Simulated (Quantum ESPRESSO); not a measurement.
# The (001) face of hcp Tl (6-atom slab): surface electronic structure

How far below the vacuum do the levels of the (001) face of hcp Tl (6-atom slab) lie, and where along the normal do they sit? Spin–orbit coupling is left out of the bands unless a step names it.

Method: DFT, PBEsol, plane waves, ultrasoft GBRV pseudopotentials, scalar-relativistic, in Quantum ESPRESSO 7.5.

### 1. Set-up

It takes space group P6_3/mmc (No. 194, hexagonal). The conventional cell has a = 3.456 Å, b = 3.456 Å, c = 5.525 Å, α = 90.00°, β = 90.00°, γ = 120.00°. Tl has 12 Tl at 3.41 to 3.46 Å nearest.

### 2. The crystal that the slab is cut from: self-consistent run

The crystal itself, as given and without relaxation, is the reference for what the surface changes.

scf.in reads:

```
&control
  calculation = 'scf'
  prefix = 'pes'
  outdir = './tmp'
  pseudo_dir = './pp'
  tprnfor = .true.
  tstress = .true.
/
&system
  ibrav = 0
  nat = 2
  ntyp = 1
  ecutwfc = 40.0
  ecutrho = 200.0
  occupations = 'smearing'
  nbnd = 25
  smearing = 'fd'
  degauss = 0.00367
/
&electrons
  conv_thr = 1.2e-08
  mixing_beta = 0.5
  electron_maxstep = 120
/
ATOMIC_SPECIES
Tl 204.3800 tl_pbesol_v1.2.uspp.F.UPF
CELL_PARAMETERS angstrom
 3.456000000 0.000000000 0.000000000
 -1.728000000 2.992983795 0.000000000
 0.000000000 0.000000000 5.525000000
ATOMIC_POSITIONS crystal
Tl 0.666666667 0.333333333 0.750000000
Tl 0.333333333 0.666666667 0.250000000
K_POINTS automatic
12 12 8 0 0 0
```

Command:

```console
> OMP_NUM_THREADS=1 mpirun -n 4 pw.x -nk 4 -in scf.in > scf.out
```

What it wrote:

```text
Program PWSCF v.7.5 starts

     This program is part of the open-source Quantum ESPRESSO suite
     for quantum simulation of materials; please cite
         "P. Giannozzi et al., J. Phys.:Condens. Matter 21 395502 (2009);
         "P. Giannozzi et al., J. Phys.:Condens. Matter 29 465901 (2017);
         "P. Giannozzi et al., J. Chem. Phys. 152 154105 (2020);
          URL
     in publications or presentations arising from this work. More details at

     Parallel version (MPI & OpenMP), running on       4 processor cores
     Number of MPI processes:                 4
     Threads/MPI process:                     1

     MPI processes distributed on     1 nodes
     130661 MiB available memory on the printing compute node when the environment starts

     Current dimensions of program PWSCF are:
     Max number of different atomic species (ntypx) = 10
     Max number of k-points (npk) =  40000
     Max angular momentum in pseudopotentials (lmaxx) =  4
     Message from routine setup:
     using ibrav=0 with symmetry is DISCOURAGED, use correct ibrav instead

     K-points division:     npool     =       4
     Subspace diagonalization in iterative solution of the eigenvalue problem:
     a serial algorithm will be used

     G-vector sticks info
     --------------------
     sticks:   dense  smooth     PW     G-vecs:    dense   smooth      PW
     Sum         583     475    151                18413    13165    2297

     Using Slab Decomposition

     bravais-lattice index     =            0
     lattice parameter (alat)  =       6.5309  a.u.
     unit-cell volume          =     385.6621 (a.u.)^3
     number of atoms/cell      =            2
     number of atomic types    =            1
     number of electrons       =        26.00
     number of Kohn-Sham states=           25
     kinetic-energy cutoff     =      40.0000  Ry
     charge density cutoff     =     200.0000  Ry
     scf convergence threshold =      1.2E-08
     mixing beta               =       0.5000
     number of iterations used =            8  plain     mixing
     Exchange-correlation= SLA  PW   PSX  PSC
                           (   1   4  10   8   0   0   0)

     celldm(1)=   6.530893  celldm(2)=   0.000000  celldm(3)=   0.000000
     celldm(4)=   0.000000  celldm(5)=   0.000000  celldm(6)=   0.000000

     crystal axes: (cart. coord. in units of alat)
               a(1) = (   1.000000   0.000000   0.000000 )
               a(2) = (  -0.500000   0.866025   0.000000 )
               a(3) = (   0.000000   0.000000   1.598669 )

     reciprocal axes: (cart. coord. in units 2 pi/alat)
               b(1) = (  1.000000  0.577350 -0.000000 )
               b(2) = (  0.000000  1.154701  0.000000 )
               b(3) = (  0.000000 -0.000000  0.625520 )

     PseudoPot. # 1 for Tl read from file:
     ./pp/tl_pbesol_v1.2.uspp.F.UPF
     Pseudo is Ultrasoft + core correction, Zval = 13.0
     Generated by new atomic code, or converted to UPF format
     Using radial grid of  899 points,  6 beta functions with:
                l(1) =   0
                l(2) =   0
                l(3) =   1
                l(4) =   1
                l(5) =   2
                l(6) =   2
     Q(r) pseudized with  6 coefficients,  rinner =    1.100   1.100   1.100
                                                       1.100   1.100

     atomic species   valence    mass     pseudopotential
     Tl               13.00   204.38000     Tl( 1.00)

     24 Sym. Ops., with inversion, found (12 have fractional translation)

   Cartesian axes

     site n.     atom                  positions (alat units)
         1        Tl     tau(   1) = (   0.5000000   0.2886751   1.1990017  )
         2        Tl     tau(   2) = (  -0.0000000   0.5773503   0.3996672  )

     number of k points=    95  Fermi-Dirac smearing, width (Ry)=  0.0037
                       cart. coord. in units 2pi/alat
        k(    1) = (   0.0000000   0.0000000   0.0000000), wk =   0.0017361
        k(    2) = (   0.0000000   0.0000000   0.0781900), wk =   0.0034722
        k(    3) = (   0.0000000   0.0000000   0.1563801), wk =   0.0034722
        k(    4) = (   0.0000000   0.0000000   0.2345701), wk =   0.0034722
        k(    5) = (   0.0000000   0.0000000  -0.3127602), wk =   0.0017361
        k(    6) = (   0.0000000   0.0962250   0.0000000), wk =   0.0104167
        k(    7) = (   0.0000000   0.0962250   0.0781900), wk =   0.0208333
        k(    8) = (   0.0000000   0.0962250   0.1563801), wk =   0.0208333
        k(    9) = (   0.0000000   0.0962250   0.2345701), wk =   0.0208333
        k(   10) = (   0.0000000   0.0962250  -0.3127602), wk =   0.0104167
        k(   11) = (   0.0000000   0.1924501   0.0000000), wk =   0.0104167
        k(   12) = (   0.0000000   0.1924501   0.0781900), wk =   0.0208333
        k(   13) = (   0.0000000   0.1924501   0.1563801), wk =   0.0208333
        k(   14) = (   0.0000000   0.1924501   0.2345701), wk =   0.0208333
        k(   15) = (   0.0000000   0.1924501  -0.3127602), wk =   0.0104167
        k(   16) = (   0.0000000   0.2886751   0.0000000), wk =   0.0104167
[...]
k(   88) = (   0.2500000   0.5292377   0.1563801), wk =   0.0416667
        k(   89) = (   0.2500000   0.5292377   0.2345701), wk =   0.0416667
        k(   90) = (   0.2500000   0.5292377  -0.3127602), wk =   0.0208333
        k(   91) = (   0.3333333   0.5773503   0.0000000), wk =   0.0034722
        k(   92) = (   0.3333333   0.5773503   0.0781900), wk =   0.0069444
        k(   93) = (   0.3333333   0.5773503   0.1563801), wk =   0.0069444
        k(   94) = (   0.3333333   0.5773503   0.2345701), wk =   0.0069444
        k(   95) = (   0.3333333   0.5773503  -0.3127602), wk =   0.0034722

     Dense  grid:    18413 G-vectors     FFT dimensions: (  30,  30,  48)

     Smooth grid:    13165 G-vectors     FFT dimensions: (  27,  27,  48)

     Estimated max dynamical RAM per process >      42.56 MB

     Estimated total dynamical RAM >     156.77 MB

     Check: negative core charge=   -0.000007

     Initial potential from superposition of free atoms

     starting charge      25.9912, renormalised to      26.0000

     negative rho (up, down):  1.027E-01 0.000E+00
     Starting wfcs are   18 randomized atomic wfcs +    7 random wfcs

     total cpu time spent up to now is        5.3 secs

     per-process dynamical memory:    32.7 Mb

     Self-consistent Calculation

     iteration #  1     ecut=    40.00 Ry     beta= 0.50
     Davidson diagonalization with overlap
     ethr =  1.00E-02,  avg # of iterations =  8.0

[...]
End of self-consistent calculation

          k = 0.0000 0.0000 0.0000 (  1689 PWs)   bands (ev):

    -1.1874  -0.9538  -0.9326  -0.9326  -0.8789  -0.8789  -0.8154  -0.8154
    -0.4736  -0.4736   0.4908   5.4471   7.6895  18.5313  18.5313  20.6139
    20.6139  20.8428  21.3821  21.4757  23.5635  25.3125  25.3126  25.3791
    25.3792

          k = 0.0000 0.0000 0.0782 (  1695 PWs)   bands (ev):

    -1.1764  -0.9560  -0.9494  -0.9494  -0.8881  -0.8881  -0.7836  -0.7836
    -0.4798  -0.4798   0.5763   4.7885   8.5182  18.6000  18.6000  20.3137
    20.5317  20.5317  20.8641  21.3581  23.4925  24.8353  25.0561  25.0562
    25.1274

          k = 0.0000 0.0000 0.1564 (  1677 PWs)   bands (ev):

    -1.1444  -0.9701  -0.9701  -0.9696  -0.9117  -0.9117  -0.7190  -0.7190
    -0.4981  -0.4981   0.8393   3.7308  10.0852  18.2217  18.8011  18.8011
    20.2919  20.2919  20.8959  21.2886  23.3723  24.1440  24.6121  24.6127
    24.7815

          k = 0.0000 0.0000 0.2346 (  1647 PWs)   bands (ev):

    -1.0970  -0.9994  -0.9761  -0.9761  -0.9406  -0.9406  -0.6480  -0.6480
    -0.5324  -0.5324   1.2900   2.7516  11.9096  16.0266  19.1167  19.1167
    19.9290  19.9290  20.9647  21.1838  23.3201  23.6699  24.3613  24.3620
    24.4880

          k = 0.0000 0.0000-0.3128 (  1642 PWs)   bands (ev):

    -1.0454  -1.0454  -0.9649  -0.9649  -0.9649  -0.9649  -0.5834  -0.5834
    -0.5834  -0.5834   1.9302   1.9302  13.9036  13.9036  19.5118  19.5118
    19.5118  19.5118  21.0664  21.0664  23.4052  23.4052  24.3316  24.3316
    24.3316

          k = 0.0000 0.0962 0.0000 (  1673 PWs)   bands (ev):

    -1.1636  -0.9828  -0.9024  -0.8970  -0.8797  -0.8506  -0.8323  -0.8288
[...]
25.1003

          k = 0.0000 0.0962 0.0782 (  1677 PWs)   bands (ev):

[...]
25.5053

          k = 0.0000 0.0962 0.1564 (  1671 PWs)   bands (ev):

[...]
25.5078

          k = 0.0000 0.0962 0.2346 (  1651 PWs)   bands (ev):

[...]
25.1901

          k = 0.0000 0.0962-0.3128 (  1652 PWs)   bands (ev):

[...]
25.5144

          k = 0.0000 0.1925 0.0000 (  1667 PWs)   bands (ev):

[...]
25.3966

          k = 0.0000 0.1925 0.0782 (  1661 PWs)   bands (ev):

[...]
25.5329

          k = 0.0000 0.1925 0.1564 (  1663 PWs)   bands (ev):

[...]
26.0265

          k = 0.0000 0.1925 0.2346 (  1652 PWs)   bands (ev):

[...]
26.2735

          k = 0.0000 0.1925-0.3128 (  1648 PWs)   bands (ev):

[...]
26.4128

          k = 0.0000 0.2887 0.0000 (  1665 PWs)   bands (ev):

[...]
26.4717

          k = 0.0000 0.2887 0.0782 (  1647 PWs)   bands (ev):

[...]
k = 0.0000 0.2887 0.1564 (  1647 PWs)   bands (ev):

[...]
k = 0.0000 0.2887 0.2346 (  1652 PWs)   bands (ev):

[...]
k = 0.0000 0.2887-0.3128 (  1650 PWs)   bands (ev):

[...]
k = 0.0000 0.3849-0.3128 (  1648 PWs)   bands (ev):

[...]
k = 0.0000 0.4811-0.3128 (  1638 PWs)   bands (ev):

[...]
k = 0.0000-0.5774 0.0000 (  1622 PWs)   bands (ev):

[...]
k = 0.0000-0.5774 0.0782 (  1638 PWs)   bands (ev):

[...]
k = 0.0000-0.5774 0.1564 (  1638 PWs)   bands (ev):

[...]
k = 0.0000-0.5774 0.2346 (  1640 PWs)   bands (ev):

[...]
k = 0.0000-0.5774-0.3128 (  1656 PWs)   bands (ev):

[...]
k = 0.0833 0.1443-0.3128 (  1642 PWs)   bands (ev):

[...]
k = 0.0833 0.2406-0.3128 (  1648 PWs)   bands (ev):

[...]
k = 0.0833 0.3368-0.3128 (  1648 PWs)   bands (ev):

[...]
k = 0.0833 0.4330-0.3128 (  1646 PWs)   bands (ev):

[...]
k = 0.0833 0.5292-0.3128 (  1646 PWs)   bands (ev):

[...]
k = 0.1667 0.2887-0.3128 (  1646 PWs)   bands (ev):

[...]
k = 0.1667 0.3849-0.3128 (  1646 PWs)   bands (ev):

[...]
k = 0.1667 0.4811-0.3128 (  1646 PWs)   bands (ev):

[...]
k = 0.1667 0.5774-0.3128 (  1634 PWs)   bands (ev):

[...]
k = 0.2500 0.4330-0.3128 (  1638 PWs)   bands (ev):

[...]
k = 0.2500 0.5292 0.0000 (  1649 PWs)   bands (ev):

[...]
k = 0.2500 0.5292 0.0782 (  1646 PWs)   bands (ev):

[...]
k = 0.2500 0.5292 0.1564 (  1645 PWs)   bands (ev):

[...]
26.8140

          k = 0.2500 0.5292 0.2346 (  1639 PWs)   bands (ev):

[...]
27.0540

          k = 0.2500 0.5292-0.3128 (  1638 PWs)   bands (ev):

[...]
27.5498

          k = 0.3333 0.5774 0.0000 (  1638 PWs)   bands (ev):

[...]
28.0294

          k = 0.3333 0.5774 0.0782 (  1635 PWs)   bands (ev):

[...]
26.9549

          k = 0.3333 0.5774 0.1564 (  1644 PWs)   bands (ev):

[...]
-0.4880  -0.4880   6.1745   6.1745   9.6362  10.6130  10.6130  12.2958
    16.0290  16.0290  18.5886  24.8034  24.8034  24.9062  26.5074  26.5074
    26.8270

          k = 0.3333 0.5774 0.2346 (  1653 PWs)   bands (ev):

    -1.0946  -1.0946  -1.0060  -0.8004  -0.7675  -0.7675  -0.7048  -0.6856
    -0.4701  -0.4701   6.3757   6.3757   9.9030   9.9030  10.1212  11.5000
    17.4534  17.4534  19.9399  23.0884  23.0884  23.1487  26.8442  26.8442
    27.2136

          k = 0.3333 0.5774-0.3128 (  1644 PWs)   bands (ev):

    -1.1096  -1.1096  -0.8799  -0.8799  -0.7595  -0.7595  -0.7218  -0.7218
    -0.4620  -0.4620   6.4741   6.4741   9.6323   9.6323  10.7554  10.7554
    18.2063  18.2063  21.4767  21.4767  22.2347  22.2347  27.2733  27.2755
    27.4141

     the Fermi energy is    10.5832 ev

!    total energy              =    -289.42036716 Ry
     estimated scf accuracy    <          6.3E-09 Ry
     smearing contrib. (-TS)   =      -0.00050917 Ry
     internal energy E=F+TS    =    -289.41985800 Ry

     The total energy is F=E-TS. E is the sum of the following terms:
     one-electron contribution =     -38.63902765 Ry
     hartree contribution      =      41.75919073 Ry
     xc contribution           =    -123.58059035 Ry
     ewald contribution        =    -168.95943073 Ry

     convergence has been achieved in   7 iterations

     negative rho (up, down):  1.049E-01 0.000E+00

     Forces acting on atoms (cartesian axes, Ry/au):

     atom    1 type  1   force =     0.00000000    0.00000000    0.00000000
     atom    2 type  1   force =    -0.00000000   -0.00000000    0.00000000

     Total force =     0.000000     Total SCF correction =     0.000000

     Computing stress (Cartesian axis) and pressure

     negative rho (up, down):  1.049E-01 0.000E+00
          total   stress  (Ry/bohr**3)                   (kbar)     P=      -16.73
  -0.00010672  -0.00000000   0.00000000          -15.70       -0.00        0.00
   0.00000000  -0.00010672   0.00000000            0.00      -15.70        0.00
   0.00000000   0.00000000  -0.00012775            0.00        0.00      -18.79

     XML data file, charge density, pseudopotentials, collected wavefunctions

     Called by init_run:

     Called by electrons:

     Called by c_bands:

     Called by *egterg:

     Called by h_psi:
                                        0.00s GPU  (    1098 calls)

     General routines

     Parallel routines

=------------------------------------------------------------------------------=
   JOB DONE.
=------------------------------------------------------------------------------=
```

Elapsed: 50 s, on 4 MPI ranks of Intel Xeon at 2.50GHz (Skylake/Cascade Lake), shared host; 2.9 min of CPU time.

Numbers from this step:

```yaml
free_energy: -3937.7647 eV
fermi_energy: 10.58 eV
pressure: -1.673 GPa
```

The run ends at a pressure of -1.67 GPa.

(Part 1 of 7 ends here.)

[Logs are printed without paths, hosts, clocks, repeated set-up lines and the standing remarks that a program may print on its own settings, such as how far it seeks lower states.]

[Hosts, paths, dates, database ids (printed as entryN), source tags and the programs' standing remarks are cut or masked in the printed files.]

[Maps of the electrostatic potential energy from the unnamed code leave out the sawtooth potential of an applied field or a dipole correction, so their vacuum need not be flat; work functions include it.]
